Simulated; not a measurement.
# Monolayer T-PbI2: surface electronic structure

Aim: the bands that angle-resolved photoemission would see on monolayer T-PbI2, and the vacuum level.

Method: DFT, PBEsol, plane-wave PAW, default files, scalar-relativistic, in the first sound run; inputs show where later runs differ.

### 1. Set-up

The cell holds 3 atoms: 2 I and 1 Pb. Its edges and angles: a = 4.555 Å, b = 4.555 Å, c = 18.698 Å, α = 90.0°, β = 90.0°, γ = 120.0°. It derives from PbI2. How the cell was made: sheets cut from a layered crystal; 1 sheet. Regions: L1, 1 atom (1 I); L2, 1 atom (1 Pb); L3, 1 atom (1 I). Vacuum lies along c.

As a file:

```cif
data_structure
_symmetry_space_group_name_H-M 'P 1'
_symmetry_Int_Tables_number 1
_cell_length_a 4.5550
_cell_length_b 4.5550
_cell_length_c 18.6978
_cell_angle_alpha 90.000
_cell_angle_beta 90.000
_cell_angle_gamma 120.000
_cell_volume 335.97
loop_
_atom_site_label
_atom_site_type_symbol
_atom_site_fract_x
_atom_site_fract_y
_atom_site_fract_z
_atom_site_occupancy
I1 I 0.33333 0.66667 0.59888 1
Pb2 Pb 0.00000 0.00000 0.50000 1
I3 I 0.66667 0.33333 0.40112 1
```

### 2. Relaxation

The cut or typed positions aren't at rest, and spectra shift with geometry, so the relaxation comes first. A dispersion term is on.

Input file input.yaml:

```yaml
crystal:
  lattice:
    - [4.555, 0.0, 0.0]
    - [-2.2775, 3.944745714, 0.0]
    - [0.0, 0.0, 18.69781]
  atoms:
    - { symbol: I, position: [0.333333333, 0.666666667, 0.598883506] }
    - { symbol: Pb, position: [0.0, 0.0, 0.5] }
    - { symbol: I, position: [0.666666667, 0.333333333, 0.401116494] }
kpoints:
  mp_grid: { grid: [6, 6, 1] }
scf:
  occupations: { method: fermi_dirac, width: 0.02 }
  n_extra_bands: 8
hamiltonian:
  xc: pbesol
  pseudopotentials: { kind: paw }
  dispersion: d3bj
output:
  forces: true
  write_potential: true
  volumetric_format: []
relax:
  f_tol: 0.03
  max_steps: 45
```

Run with:

```sh
$ dft run input.yaml --threads 4 --pin off --max-ram 10240MiB --backend cpu --events-out ev --progress --plain --runs-dir out
```

Numbers of over 12 decimals in the logs are rounded to 6 here.

Log:

```text
scf.n_extra_bands = 8 over 24 filled bands (N_el = 48.0): the run solves 32 bands
Engine: dft, x86_64-unknown-linux-gnu
Pseudopotentials: kind: paw
Pseudopotential: I, paw, valence charge 17, recommended cutoff 420 eV (normal), I.paw
Pseudopotential: Pb, paw, valence charge 14, recommended cutoff 420 eV (normal), Pb.paw
Functional definition: PBEsol
  exchange = pbesol_x
  correlation = pbesol_c
Crystal: 3 atoms, lattice volume = 335.968 Å³
Basis set: ecut = 420 eV, 6621 PW (Γ), exchange–correlation on 64×64×250 points (8 copies of the dense FFT grid, shifted against one another)
Bands: 32, of which v1, the nominal top of the filled ones, is band 24 counted from 1 (23 counted from 0)
Symmetry: 12 space group operations
Space group: P-3m1 (ITA 164), of the structure as read, at distance tolerance 7.0e-5 Å
k-points: 7 of 36
Non-local potential: I, projectors of the file, l = 0: 2, l = 1: 2, l = 2: 2, l = 3: 2
Non-local potential: Pb, projectors of the file, l = 0: 2, l = 1: 2, l = 2: 2, l = 3: 2
PAW form: soft (Blöchl's): semilocal exchange-correlation on the pseudo side does not see the compensation charge
PAW frozen core: I, regenerated for the run's functional, and the local potential with it (the file was generated under x = pbe(κ = 0.804, μ = 0.219515), c = pbe(β = 0.066725))
PAW frozen core: Pb, regenerated for the run's functional, and the local potential with it (the file was generated under x = pbe(κ = 0.804, μ = 0.219515), c = pbe(β = 0.066725))
PAW one-centre angular grid: I, 590 points (default); XC on 64 Gauss nodes
PAW one-centre angular grid: Pb, 590 points (default); XC on 64 Gauss nodes
Initial density: superposition of atomic densities (neutral atoms: chi_scale 0, normalization atom), corrected by the library's trained network
Initial wavefunctions: pseudopotential atomic-orbital guess
Functional: x = pbesol(κ = 0.804, μ = 0.123457), c = pbesol(β = 0.046)
SCF iter   1: F=—  HF=-26621.915709 eV  |F-HF|=—  |Δ(HF+E_count)|=         —  Δρ=1.36e-3  dr2=1.70e-2  ethr=1.77e-3  ⟨swp⟩=11.3  Hψ=1376  notcnv=0  defer=1
preconditioner: auto → Resta (q_TF=auto, 1.973 Å⁻¹)  ε∞=1.6  [insulator: Δε(μ)=2.414 eV  Ē_g=14.248 eV  σ=0.020 eV  W_gap=1.00  n_scr=52 (ndim 8)  ℏωp=10.7 eV  f_vac=0.623  D(μ)=0.00/eV (n_scr^D=0)  ε∞_Penn≈1.6  vacuum switching on, ρ_ref=1.5e-2 e/Å³]
SCF iter   2: F=—  HF=-26621.913120 eV  |F-HF|=—  |Δ(HF+E_count)|=   2.59e-3  Δρ=6.90e-4  dr2=1.19e-3  ethr=3.53e-5  ⟨swp⟩=3.7  Hψ=410  notcnv=0  defer=16
SCF iter   3: F=—  HF=-26621.913369 eV  |F-HF|=—  |Δ(HF+E_count)|=   2.49e-4  Δρ=3.02e-4  dr2=2.60e-4  ethr=2.48e-6  ⟨swp⟩=2.1  Hψ=339  notcnv=0  defer=16
SCF iter   4: F=—  HF=-26621.913559 eV  |F-HF|=—  |Δ(HF+E_count)|=   1.90e-4  Δρ=6.80e-5  dr2=2.65e-5  ethr=5.42e-7  ⟨swp⟩=2.6  Hψ=295  notcnv=0  defer=16
iter 5 did not close the SCF: its close was put off for the readings that it lacked (scf_convergence_deferred on its scf_iter line)
SCF iter   5: F=-26621.913566 eV  HF=-26621.913569 eV  |F-HF|=2.68e-6  |Δ(HF+E_count)|=   9.87e-6  Δρ=2.33e-5  dr2=4.67e-6  ethr=5.52e-8  ⟨swp⟩=2.0  Hψ=389  notcnv=0  defer=16
SCF iter   6: F=-26621.913569 eV  HF=-26621.913569 eV  |F-HF|=1.77e-7  |Δ(HF+E_count)|=   2.39e-7  Δρ=4.38e-6  dr2=9.26e-8  ethr=9.72e-9  ⟨swp⟩=8.6  Hψ=1560  notcnv=0
SCF 1 converged in 6 iterations: F = -26621.913569 eV  dr2 = 9.26e-8
  greatest PAW one-centre occupation: 0.999 electrons in one spin orbital (limit 2), on the I atom at site 2 (counted from 0), in its partial waves of l = 2
relax step   1: F+E_penalty+E_count = -26621.91356890 eV  Δ(F+E_penalty+E_count) = +0.000e0 eV  max|allowed force component| = 3.399e-2 eV/Å  Δτ_max = 0.0000 Å  (6 SCF iters, dr2 threshold 2.25e-5 eV, accepted)
Initial density: handed on by an earlier stage of this run
Initial wavefunctions: those handed on with the density
iter 1 solved again at ethr=4.72e-7 eV; its pass at ethr=3.10e-3 eV (dr2=2.26e-4 eV) is discarded
SCF iter   1: F=—  HF=-26621.913913 eV  |F-HF|=—  |Δ(HF+E_count)|=         —  Δρ=1.85e-4  dr2=2.24e-4  ethr=4.72e-7  ⟨swp⟩=2.1  Hψ=743  notcnv=0  defer=20
preconditioner: auto → Resta (q_TF=auto, 1.973 Å⁻¹)  ε∞=1.6  [insulator: Δε(μ)=2.441 eV  Ē_g=14.263 eV  σ=0.020 eV  W_gap=1.00  n_scr=52 (ndim 8)  ℏωp=10.7 eV  f_vac=0.624  D(μ)=0.00/eV (n_scr^D=0)  ε∞_Penn≈1.6  vacuum switching on, ρ_ref=1.5e-2 e/Å³]
SCF iter   2: F=—  HF=-26621.913863 eV  |F-HF|=—  |Δ(HF+E_count)|=   5.01e-5  Δρ=8.94e-5  dr2=3.28e-5  ethr=4.66e-7  ⟨swp⟩=2.0  Hψ=241  notcnv=0  defer=20
SCF iter   3: F=—  HF=-26621.913872 eV  |F-HF|=—  |Δ(HF+E_count)|=   9.26e-6  Δρ=5.11e-5  dr2=4.32e-6  ethr=6.82e-8  ⟨swp⟩=2.9  Hψ=355  notcnv=0  defer=20
SCF iter   4: F=—  HF=-26621.913872 eV  |F-HF|=—  |Δ(HF+E_count)|=   5.86e-7  Δρ=1.13e-5  dr2=2.46e-7  ethr=9.00e-9  ⟨swp⟩=2.0  Hψ=237  notcnv=0  defer=20
SCF iter   5: F=-26621.913872 eV  HF=-26621.913872 eV  |F-HF|=7.81e-9  |Δ(HF+E_count)|=   1.54e-8  Δρ=1.64e-6  dr2=6.57e-9  ethr=2.08e-10  ⟨swp⟩=9.4  Hψ=1347  notcnv=0
SCF 2 converged in 5 iterations: F = -26621.913872 eV  dr2 = 6.57e-9
relax step   2: F+E_penalty+E_count = -26621.91387157 eV  Δ(F+E_penalty+E_count) = -3.027e-4 eV  max|allowed force component| = 7.492e-3 eV/Å  Δτ_max = 0.0114 Å  (5 SCF iters, accepted)
NSCF: frozen V_eff on 7 k-points
the band table was solved once a step of the walk had ended and its energy, with any forces and stress, was formed, with the checks that follow a solve (1599 applications of the Hamiltonian). They found nothing against the state; the energy, forces and stress were not computed again (output.eigenvalues in the input reference)
WARN: The output density's exchange-correlation potential varies sharply where the density is thin. Do not read a vacuum level from v_tot or v_xc, or from such a field of the output density. On a cell that repeats whose density bears no net charge and no dipole along the vacuum's axis use v_es (v_loc + v_h of the components); under efield.dipole_correction with no amplitude use v_es + v_field, which holds any externa [...]
SCF converged after 5 iterations
Free energy (F): -26621.913872 eV
Harris-Foulkes:  -26621.913872 eV  (|F-HF|=7.81e-9)
Internal energy: -26621.913872 eV  (E = F + TS)
E sigma→0 (E₀):  -26621.913872 eV
Fermi energy:    -0.947750 eV
--- Per-component energies (eV) ---
  E_band       = -1210.230218
  E_kinetic    = 664.769479
  E_local      = -22887.498353  (includes V_loc(G=0)·N_el)
  E_nonlocal   = 174.130943
  E_hartree    = 11195.610370
  E_xc         = -473.016333
  E_vxc        = -388.805781  (∫ρ·V_xc dr)
  E_paw        = -19725.689967  (= ΣΔE_a)
  E_vpaw       = -1164.048213  (= ΣTr[D̂ρ^β])
  E_aug_tail   = 0.000060  (compensation charges beyond the density's cutoff)
  E_ewald      = 4429.488330
  E_disp       = -0.594801  (pairwise vdW)
  E_core_change = 0.886401  (= ΣΔE_core)
  E_smearing   = -0.000000  (= −TS)
  E_closure    = -0.000000  (closes the sum)
  Σ components = -26621.913872   (vs F -26621.913872, Δ=0.00e0)
--- Forces (eV/Å), atoms counted from 1 ---
  atom   1  I     -0.00000000    -0.00000000     0.00749191
  atom   2  Pb    -0.00000000     0.00000000     0.00000000
  atom   3  I      0.00000000     0.00000000    -0.00749191
  max |Σ_I F_I| component: 2.31e-18 eV/Å
--- Band table (eV; the first three rows and the last of 7) ---
  k-point 0: bands = [... 20 lower, -3.0374, -2.7798, -2.7798, -2.5689, 0.2506, 1.2798, 1.2798, 3.5393, ... 4 higher]
  k-point 1: bands = [... 20 lower, -3.3598, -3.1556, -2.7488, -2.1933, 0.7910, 1.4178, 1.5434, 3.9149, ... 4 higher]
  k-point 2: bands = [... 20 lower, -3.7861, -3.0637, -2.8330, -2.5226, 1.0285, 1.8934, 2.1176, 3.6895, ... 4 higher]
  k-point 6: bands = [... 20 lower, -4.4609, -3.1194, -3.1194, -2.2947, 1.8423, 1.8423, 2.4384, 4.9534, ... 4 higher]
--- Relaxed structure (2 steps of the walk, 2 accepted, 0 SCFs on fresh bases) ---
  F+E_penalty+E_count = -26621.91387157 eV   max|allowed force component| = 7.492e-3 eV/Å
  atoms:
    - { symbol: I, position: [0.333333, 0.666667, 0.598273] }
    - { symbol: Pb, position: [0, 0, 0.5] }
    - { symbol: I, position: [0.666667, 0.333333, 0.401727] }
```

Elapsed: 6.8 s, on 4 threads of AMD EPYC 7571, shared host; peak memory 0.71 GiB; 23 s of CPU time.

Step by step:

| step | energy less that of the first step (eV) | largest force component (eV/Å) |
| --- | --- | --- |
| 1 | 0.0000 | 0.0340 |
| 2 | -0.0003 | 0.0075 |

The run keeps the 12 symmetry operations that it works with, so distortions that break them were not tested.

The atoms that moved most (Å):

| atom | dx | dy | dz | length |
| --- | --- | --- | --- | --- |
| I1 | 0.000 | 0.000 | -0.011 | 0.011 |
| I3 | 0.000 | 0.000 | 0.011 | 0.011 |

The relaxed structure:

```xyz
3
Lattice="4.5550 0.0000 0.0000 -2.2775 3.9447 0.0000 0.0000 0.0000 18.6978" Properties=species:S:1:pos:R:3
I     0.0000    2.6298   11.1864
Pb    0.0000    0.0000    9.3489
I     2.2775    1.3149    7.5114
```

This step gave:

| Item | Value |
| --- | --- |
| free energy | -26621.9139 eV |
| Fermi energy | -0.9477 eV |
| symmetry operations | 12 |
| gap on the k-mesh | 2.444 eV |
| ionisation potential, upper face | 6.354 eV |
| upper vacuum level less the lowest empty level (Kohn–Sham affinity) | 3.910 eV |
| ionisation potential, lower face | 6.354 eV |

First to last step the energy falls by 0.000 eV; the largest move, 0.011 Å, is that of I1 and 1 other atom alike.

### 3. Layer-resolved bands, DOS and potential

The main run: bands along the zone's path, the projected DOS and the planar potential.

Input file input.yaml:

```yaml
crystal:
  lattice:
    - [4.5549999999, 0.0, 0.0]
    - [-2.2774999999, 3.9447457141, 0.0]
    - [0.0, 0.0, 18.69781]
  atoms:
    - { symbol: I, position: [0.3333333333, 0.6666666667, 0.5982733164] }
    - { symbol: Pb, position: [0.0, 0.0, 0.5] }
    - { symbol: I, position: [0.6666666667, 0.3333333333, 0.4017266836] }
kpoints:
  mp_grid: { grid: [6, 6, 1] }
scf:
  occupations: { method: fermi_dirac, width: 0.02 }
  n_extra_bands: 9
hamiltonian:
  xc: pbesol
  pseudopotentials: { kind: paw }
output:
  forces: true
  write_potential: true
  volumetric_format: []
  efg: { contact_densities: true }
  dos:
    projected: true
    de: 0.05
    e_range: [-30, 12]
    method: { smearing: { sigma: 0.12, scheme: gaussian } }
  eigenstates:
    kpoints:
      - [0.33333333, 0.33333333, 0.0]
      - [0.31666667, 0.31666667, 0.0]
      - [0.3, 0.3, 0.0]
      - [0.28333333, 0.28333333, 0.0]
      - [0.26666667, 0.26666667, 0.0]
      - [0.25, 0.25, 0.0]
      # [... 40 more points ...]
      - [0.36666667, 0.26666667, 0.0]
      - [0.35, 0.3, 0.0]
    e_range: [-8.0, 6.0]
    unfold:
      supercell_matrix: [[1, 0, 0], [0, 1, 0], [0, 0, 1]]
      layers:
        axis: 3
        edges: [0.187798, 0.426295, 0.467911, 0.532089, 0.573705, 0.812202]
```

Log:

```text
[...]
I, Pb: output.efg is read without spin–orbit coupling, which moves field gradients at and beside such atoms by some per cent and up to a factor of two; PAW files take it under magnetization.noncollinear and magnetization.spin_orbit
[...]
Crystal: 3 atoms, lattice volume = 335.968 Å³
Basis set: ecut = 420 eV, 6621 PW (Γ), exchange–correlation on 64×64×250 points (8 copies of the dense FFT grid, shifted against one another)
Bands: 33, of which v1, the nominal top of the filled ones, is band 24 counted from 1 (23 counted from 0)
Symmetry: 12 space group operations
[...]
k-points: 7 of 36
[...]
SCF iter   1: F=—  HF=-26621.321194 eV  |F-HF|=—  |Δ(HF+E_count)|=         —  Δρ=1.37e-3  dr2=1.70e-2  ethr=1.77e-3  ⟨swp⟩=11.0  Hψ=1426  notcnv=0  defer=3
[...]
SCF iter   7: F=-26621.319070 eV  HF=-26621.319070 eV  |F-HF|=1.52e-8  |Δ(HF+E_count)|=   2.07e-7  Δρ=1.14e-6  dr2=4.23e-9  ethr=2.08e-10  ⟨swp⟩=19.7  Hψ=1869  notcnv=0
SCF 1 converged in 7 iterations: F = -26621.319070 eV  dr2 = 4.23e-9
[...]
NSCF: frozen V_eff on 48 k-points
[...]
SCF converged after 7 iterations
Free energy (F): -26621.319070 eV
[...]
Internal energy: -26621.319070 eV  (E = F + TS)
E sigma→0 (E₀):  -26621.319070 eV
Fermi energy:    -0.947760 eV
[...]
--- Forces (eV/Å), atoms counted from 1 ---
  atom   1  I     -0.00000000    -0.00000000     0.05185326
  atom   2  Pb     0.00000000     0.00000000     0.00000000
  atom   3  I      0.00000000     0.00000000    -0.05185326
  max |Σ_I F_I| component: 2.08e-17 eV/Å
--- PAW observables at the nuclei: V_zz in 10²¹ V/m², potentials from the cell's mean, atoms counted from 1 ---
  atom   1  I  V_zz =    -0.357547   η = 0.0000   by run symmetry: allowed
            electrostatic potential = -8879.103423 V   contact ρ = 1601686.234578 e/Å³
  atom   2  Pb V_zz =    +1.573104   η = 0.0000   by run symmetry: allowed
            electrostatic potential = -17466.285085 V   contact ρ = 16512031.686462 e/Å³
  atom   3  I  V_zz =    -0.357547   η = 0.0000   by run symmetry: allowed
            electrostatic potential = -8879.103423 V   contact ρ = 1601686.234578 e/Å³
--- Band table (eV; the first three rows and the last of 7) ---
  k-point 0: bands = [... 20 lower, -3.0375, -2.7799, -2.7799, -2.5689, 0.2506, 1.2798, 1.2798, 3.5402, ... 5 higher]
  k-point 1: bands = [... 20 lower, -3.3598, -3.1556, -2.7488, -2.1933, 0.7910, 1.4178, 1.5434, 3.9157, ... 5 higher]
  k-point 2: bands = [... 20 lower, -3.7861, -3.0638, -2.8330, -2.5226, 1.0285, 1.8934, 2.1176, 3.6896, ... 5 higher]
  k-point 6: bands = [... 20 lower, -4.4610, -3.1195, -3.1195, -2.2948, 1.8422, 1.8422, 2.4384, 4.9534, ... 5 higher]
```

Wall time 18 s (4 threads); peak memory 0.83 GiB.

Reading the cycles: dr2 is the Hartree energy of the density residual (eV), the measure of convergence; HF is the Harris–Foulkes estimate of the energy, which meets the free energy F at convergence.

This step gave:

```yaml
free_energy: -26621.3191 eV
fermi_energy: -0.9478 eV
zero_of_energy: valence-band maximum
share_of_occupied_states_in_no_projected_shell: 0.003 of the occupied states in the window
ionisation_potential_upper_face: 6.327 eV
ionisation_potential_lower_face: 6.327 eV
gap_on_the_path: 2.417 eV
```

A(k,E), total over k along the path and E. Zero: valence-band maximum.

Ten even steps from '_' (0.01 eV⁻¹) to '@' (5.92 eV⁻¹), each cell a mean:
```
______________________......____________....::::::..________
..________________________________________________________..
----------::....____________________::----========----------
------==========--::::......::--====--::..........::====----
____________::--==--------------::::::::::::::::::..________
__________________..::::..::::::..__________________________
________________________..__________________________________
____________________________________________________________
____________________________________________________________
____________________________________________________________
::::::::::::::::::::::::::::::::::::::::..________..::::::::
--::::::::----==++++**%%@@%%**==========++********++----::--
::::::::--====----**##++==++**##**++--::............::::::::
__..::::::::::====::__________..::::--==============::..____
**++========--..__________________..::::..________..::==++**
..::::..______________________________..::::::::::::::::::..
____________________________________________________________
____________________________________________________________
____________________________________________________________
____________________________________________________________
____________________________________________________________
____________________________________________________________
```
Columns: k along the path (Å⁻¹) from 0 to 2.18; rows upwards: E (eV) from -6.45 to 5.72.

A(k,E), top over k along the path and E. Zero: valence-band maximum.

Values in eV⁻¹, 12 rows by 16 columns, each cell a mean:
```
0.06 0.04 0.03 0.04 0.04 0.08 0.21 0.13 0.06 0.05 0.08 0.19 0.23 0.14 0.04 0.06
0.50 0.50 0.44 0.30 0.16 0.06 0.04 0.04 0.11 0.29 0.35 0.37 0.38 0.39 0.50 0.50
0.04 0.06 0.12 0.24 0.34 0.34 0.23 0.28 0.35 0.21 0.19 0.20 0.20 0.18 0.07 0.04
0.01 0.01 0.01 0.02 0.02 0.08 0.18 0.14 0.04 0.02 0.02 0.02 0.02 0.01 0.01 0.01
0.02 0.02 0.02 0.02 0.02 0.03 0.03 0.03 0.03 0.02 0.02 0.02 0.02 0.02 0.02 0.02
0.33 0.33 0.32 0.31 0.31 0.31 0.25 0.30 0.33 0.33 0.25 0.11 0.08 0.16 0.31 0.33
0.61 0.62 0.65 0.81 0.94 1.29 1.47 1.40 1.13 0.84 0.74 0.86 0.89 0.80 0.64 0.61
0.39 0.43 0.55 0.57 0.50 0.17 0.07 0.10 0.31 0.56 0.56 0.53 0.52 0.51 0.48 0.39
0.43 0.37 0.23 0.06 0.03 0.02 0.01 0.02 0.02 0.05 0.21 0.25 0.25 0.26 0.31 0.42
0.02 0.02 0.01 0.01 0.01 0.01 0.01 0.01 0.01 0.01 0.01 0.02 0.02 0.02 0.02 0.02
0.01 0.01 0.01 0.01 0.01 0.01 0.01 0.01 0.01 0.01 0.01 0.01 0.01 0.01 0.01 0.01
0.00 0.00 0.00 0.00 0.01 0.03 0.04 0.04 0.02 0.00 0.00 0.00 0.00 0.00 0.00 0.00
```
Columns: k along the path (Å⁻¹) from 0 to 2.18; rows upwards: E (eV) from -6.45 to 5.72.

A(k,E), middle over k along the path and E. Zero: valence-band maximum.

Values in eV⁻¹, 12 rows by 16 columns, each cell a mean:
```
0.04 0.03 0.03 0.03 0.02 0.02 0.04 0.03 0.02 0.03 0.07 0.16 0.19 0.12 0.04 0.04
0.72 0.69 0.57 0.41 0.30 0.14 0.09 0.10 0.25 0.53 0.58 0.60 0.60 0.59 0.69 0.72
0.07 0.11 0.23 0.41 0.54 0.72 0.74 0.73 0.61 0.30 0.23 0.20 0.19 0.20 0.10 0.07
0.01 0.01 0.01 0.02 0.02 0.06 0.12 0.10 0.04 0.02 0.02 0.01 0.01 0.01 0.01 0.01
0.01 0.01 0.01 0.01 0.01 0.01 0.01 0.01 0.01 0.01 0.01 0.01 0.01 0.01 0.01 0.01
0.09 0.10 0.11 0.11 0.12 0.13 0.11 0.13 0.12 0.12 0.09 0.04 0.03 0.06 0.09 0.09
0.15 0.14 0.13 0.17 0.20 0.32 0.37 0.35 0.28 0.21 0.18 0.22 0.22 0.18 0.14 0.15
0.13 0.20 0.29 0.30 0.24 0.07 0.02 0.03 0.14 0.24 0.24 0.26 0.27 0.28 0.24 0.14
0.30 0.23 0.12 0.03 0.01 0.01 0.01 0.01 0.01 0.03 0.12 0.15 0.15 0.16 0.20 0.29
0.01 0.01 0.01 0.00 0.00 0.00 0.00 0.00 0.01 0.00 0.01 0.01 0.01 0.01 0.01 0.01
0.00 0.00 0.00 0.00 0.01 0.01 0.01 0.01 0.01 0.00 0.00 0.00 0.00 0.00 0.00 0.00
0.00 0.00 0.00 0.00 0.04 0.09 0.13 0.11 0.07 0.01 0.00 0.00 0.00 0.00 0.00 0.00
```
Columns: k along the path (Å⁻¹) from 0 to 2.18; rows upwards: E (eV) from -6.45 to 5.72.

(Continued in part 2 of 2.)

[Logs are printed without paths, hosts, clocks, repeated set-up lines and the standing remarks that a program may print on its own settings, such as how far it seeks lower states.]

[Hosts, paths, dates, database ids (printed as entryN), source tags and the programs' standing remarks are cut or masked in the printed files.]

[Maps of the electrostatic potential energy from the program leave out the sawtooth potential of an applied field or a dipole correction, so their vacuum need not be flat; work functions include it.]
